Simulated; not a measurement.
# GdNi: which magnetic order is lowest, part 2 of 2

A self-consistent run ends on one state, which hangs on the start. Several orders of GdNi are therefore started and their energies compared.

Plane-wave spin-polarised DFT; first run at PBE with U = 6 eV on Gd f; each input names its own settings.

So far, largest site moment (μB): step 2 (start 1: ferro ++++) 7.13; step 3 (antiferromagnetic, start moments [7.0, -7.0, 1.0, -1.0] μB …) 7.07; step 4 (antiferromagnetic, start moments [7.0, -7.0, -1.0, 1.0] μB …) 7.07.

### Step 5. Order 4, typed as antiferro q=(0,1/2,0) +−+−−+−+

Level of this step: PBE with U = 6 eV on Gd f; plane-wave spin-polarised DFT, collinear, default PAW files, self-consistent single point.

Wavevectors q are in fractions of the reciprocal vectors of the first cell as typed.

This order needs a doubled cell of 8 atoms.

input.yaml

```yaml
crystal:
  lattice:
    - [1.889, -5.1825, 0.0]
    - [3.778, 10.365, 0.0]
    - [0.0, 0.0, 4.221]
  atoms:
    - { symbol: Gd, position: [0.86, 0.07, 0.25], spin: 7.0 }
    - { symbol: Gd, position: [0.86, 0.57, 0.25], spin: -7.0 }
    - { symbol: Gd, position: [0.14, 0.43, 0.75], spin: 7.0 }
    - { symbol: Gd, position: [0.14, 0.93, 0.75], spin: -7.0 }
    - { symbol: Ni, position: [0.572, 0.214, 0.25], spin: -1.0 }
    - { symbol: Ni, position: [0.572, 0.714, 0.25], spin: 1.0 }
    - { symbol: Ni, position: [0.428, 0.286, 0.75], spin: -1.0 }
    - { symbol: Ni, position: [0.428, 0.786, 0.75], spin: 1.0 }
magnetization:
  spin_polarized: true
kpoints:
  mp_grid: { grid: [10, 5, 10] }
hamiltonian:
  xc: pbe
  hubbard: { sites: [{ species: Gd, l: f, u_eff: 6.0 }] }
scf:
  occupations: { method: fermi_dirac, width: 0.05 }
  lower_state_search: "off"
checkpoint:
  write: ground.run
  compress: false
  write_wavefunctions: false
  write_every: 100000
```

Run with:

```console
$ dft run input.yaml --threads 2 --pin off --max-ram 5120MiB --backend cpu --events-out ev --progress --plain --runs-dir out
```

Numbers of over 12 decimals in the logs are rounded to 6 here.

The program printed:

```text
Gd: projections on atomic orbitals take those of the free atom [Kr 4d10] 4f7 5s2 5p6 5d1 6s2, of charge +0.00 (hamiltonian.pseudopotentials.projection_atoms); the dataset's partial waves leave at most 2.5e-4 of an orbital's norm unspanned inside its sphere
Ni: projections on atomic orbitals take those of the free atom [Ne] 3s2 3p6 3d8 4s2, of charge +0.00 (hamiltonian.pseudopotentials.projection_atoms); the dataset's partial waves leave at most 1.6e-6 of an orbital's norm unspanned inside its sphere
Engine: dft, aarch64-unknown-linux-gnu
Pseudopotentials: kind: paw
[...]
SCF iter   9: F=—  HF=-60690.295749 eV  |F-HF|=—  |Δ(HF+E_count)|=   7.36e-2  Δρ=1.89e-2 (↑1.87e-2 ↓1.89e-2)  dr2=1.24e-2  dr2_m=5.32e-1  M=-0.002 μB ∫|m|=30.249 μB  β_m=0.60  ethr=1.55e-5  ⟨swp⟩=2.2  Hψ=51129  notcnv=0  defer=7402
SCF iter  10: F=—  HF=-60690.992325 eV  |F-HF|=—  |Δ(HF+E_count)|=   6.97e-1  Δρ=3.95e-2 (↑3.95e-2 ↓3.78e-2)  dr2=7.09e0  dr2_m=8.43e-2  M=0.012 μB ∫|m|=29.729 μB  β_m=0.30  ethr=8.61e-6  ⟨swp⟩=5.0  Hψ=83173  notcnv=0  defer=7401  recentre
SCF iter  11: F=—  HF=-60690.367542 eV  |F-HF|=—  |Δ(HF+E_count)|=   6.25e-1  Δρ=5.74e-3 (↑5.74e-3 ↓5.70e-3)  dr2=4.90e-3  dr2_m=4.87e-2  M=0.000 μB ∫|m|=29.976 μB  β_m=0.71  ethr=8.61e-6  ⟨swp⟩=3.2  Hψ=86462  notcnv=0  defer=7526
```

Run time: 6.2 min. Hardware: 2 threads of Arm Neoverse N1, shared host; peak memory 4 GiB.

Residual by cycle:

cycle, log10 residual and a bar from the least value:
```
        1        1.8 ##############################
        2        0.9 #######################
        3        1.0 ########################
        4        0.7 ######################
        5       -1.2 ########
        6        0.5 ####################
        7       -1.6 #####
        8       -0.7 ############
        9       -1.9 ###
       10        0.9 #######################
       11       -2.3
```

The run was cut off at its time limit.

After 11 cycles the residual stands at 0.0049.

### Step 6. Run 5 (antiferro q=(0,1/2,0) +−+−+−−+)

The cell is doubled to 8 atoms to hold this order.

Changes to input.yaml since step 5:

```diff
@@ -10,4 +10,4 @@
     - { symbol: Gd, position: [0.14, 0.93, 0.75], spin: -7.0 }
-    - { symbol: Ni, position: [0.572, 0.214, 0.25], spin: -1.0 }
-    - { symbol: Ni, position: [0.572, 0.714, 0.25], spin: 1.0 }
+    - { symbol: Ni, position: [0.572, 0.214, 0.25], spin: 1.0 }
+    - { symbol: Ni, position: [0.572, 0.714, 0.25], spin: -1.0 }
     - { symbol: Ni, position: [0.428, 0.286, 0.75], spin: -1.0 }
```

The program printed:

```text
Gd: projections on atomic orbitals take those of the free atom [Kr 4d10] 4f7 5s2 5p6 5d1 6s2, of charge +0.00 (hamiltonian.pseudopotentials.projection_atoms); the dataset's partial waves leave at most 2.5e-4 of an orbital's norm unspanned inside its sphere
Ni: projections on atomic orbitals take those of the free atom [Ne] 3s2 3p6 3d8 4s2, of charge +0.00 (hamiltonian.pseudopotentials.projection_atoms); the dataset's partial waves leave at most 1.6e-6 of an orbital's norm unspanned inside its sphere
Engine: dft, aarch64-unknown-linux-gnu
Pseudopotentials: kind: paw
[...]
SCF iter   4: F=—  HF=-60688.966481 eV  |F-HF|=—  |Δ(HF+E_count)|=   3.36e-2  Δρ=1.00e-1 (↑1.00e-1 ↓1.00e-1)  dr2=4.83e0  dr2_m=1.35e1  M=0.000 μB ∫|m|=30.809 μB  β_m=0.30  ethr=3.10e-3  ⟨swp⟩=3.7  Hψ=57535  notcnv=0  defer=7658
SCF iter   5: F=—  HF=-60689.472334 eV  |F-HF|=—  |Δ(HF+E_count)|=   5.06e-1  Δρ=6.86e-2 (↑6.86e-2 ↓6.86e-2)  dr2=9.73e-2  dr2_m=7.11e0  M=-0.000 μB ∫|m|=30.376 μB  β_m=0.30  ethr=3.10e-3  ⟨swp⟩=2.4  Hψ=42000  notcnv=0  defer=7500
SCF iter   6: F=—  HF=-60689.905638 eV  |F-HF|=—  |Δ(HF+E_count)|=   4.33e-1  Δρ=4.97e-2 (↑4.97e-2 ↓4.96e-2)  dr2=1.94e-1  dr2_m=3.68e0  M=0.000 μB ∫|m|=30.269 μB  β_m=0.30  ethr=6.76e-5  ⟨swp⟩=3.2  Hψ=50977  notcnv=0  defer=7500
```

It took 6.2 min on 2 threads; peak memory 4.2 GiB.

Residual by cycle:

cycle, log10 residual and a bar from the least value:
```
        1        1.8 ##############################
        2        0.9 ####################
        3        1.0 #####################
        4        0.7 ##################
        5       -1.0 
        6       -0.7 ###
```

The run was cut off at its time limit.

After 6 cycles the residual stands at 0.19.

### Step 7. Ranking

Lowest of the starts tried; no proof of the ground state; magnetic atoms are those with over 0.25 μB in the lowest state with moments; «order kept» is no where a typed moment turned over or fell under 0.15 μB. Ranking, by row:

```csv
typed order,final state,order kept,energy over the lowest (meV an atom),energy (meV a magnetic atom),largest moment (μB),net moment (μB a cell),atoms
ferro ++++,ferromagnetic,no,0,0,7.13,14.7,4
antiferro +--+,antiferromagnetic,no,8.335,16.67,7.074,0,4
antiferro +-+-,antiferromagnetic,no,8.335,16.67,7.074,0,4
```

### Step 8. Outcome

| Property | Result |
| --- | --- |
| lowest state found | ferromagnetic (typed ferro ++++) |
| largest site moment in that state | 7.13 μB |
| net moment a cell in that state | 14.7 μB |
| next state | antiferromagnetic, 16.7 meV a magnetic atom higher |

In words: Of the runs that finished, the ferromagnetic state from the start «ferro ++++» lies lowest, with moments up to 7.13 μB, 17 meV a magnetic atom below the next, an antiferromagnetic state. Not in the ranking, since the run did not finish: «antiferro q=(0,1/2,0) +−+−−+−+» and «antiferro q=(0,1/2,0) +−+−+−−+».

What this leaves open: Only free energies at a smearing of 0.05 eV are compared; with states at the Fermi level the differences shift at zero width. Only 2 distinct end states were reached, which is no proof of the ground state: further patterns and wavevectors are not in the ranking. The cell is a database entry; whether it is the phase that this substance takes at low temperature was not checked, so the results belong to this structure alone. The program's own search for lower states was off in the run that this rests on. The 4f shell is half filled, so it carries no orbital moment to first order.

[Logs and program files are shortened in this print: banners, set-up blocks, solver, clock and traceback lines can be left out without a mark of their own.]

[Logs are printed without paths, hosts, clocks, repeated set-up lines and the standing remarks that a program may print on its own settings, such as how far it seeks lower states.]

[Hosts, paths, dates, database ids (printed as entryN), source tags and the programs' standing remarks are cut or masked in the printed files.]

[Where a cell is said to come from a database of computed structures, the database is the Materials Project.]
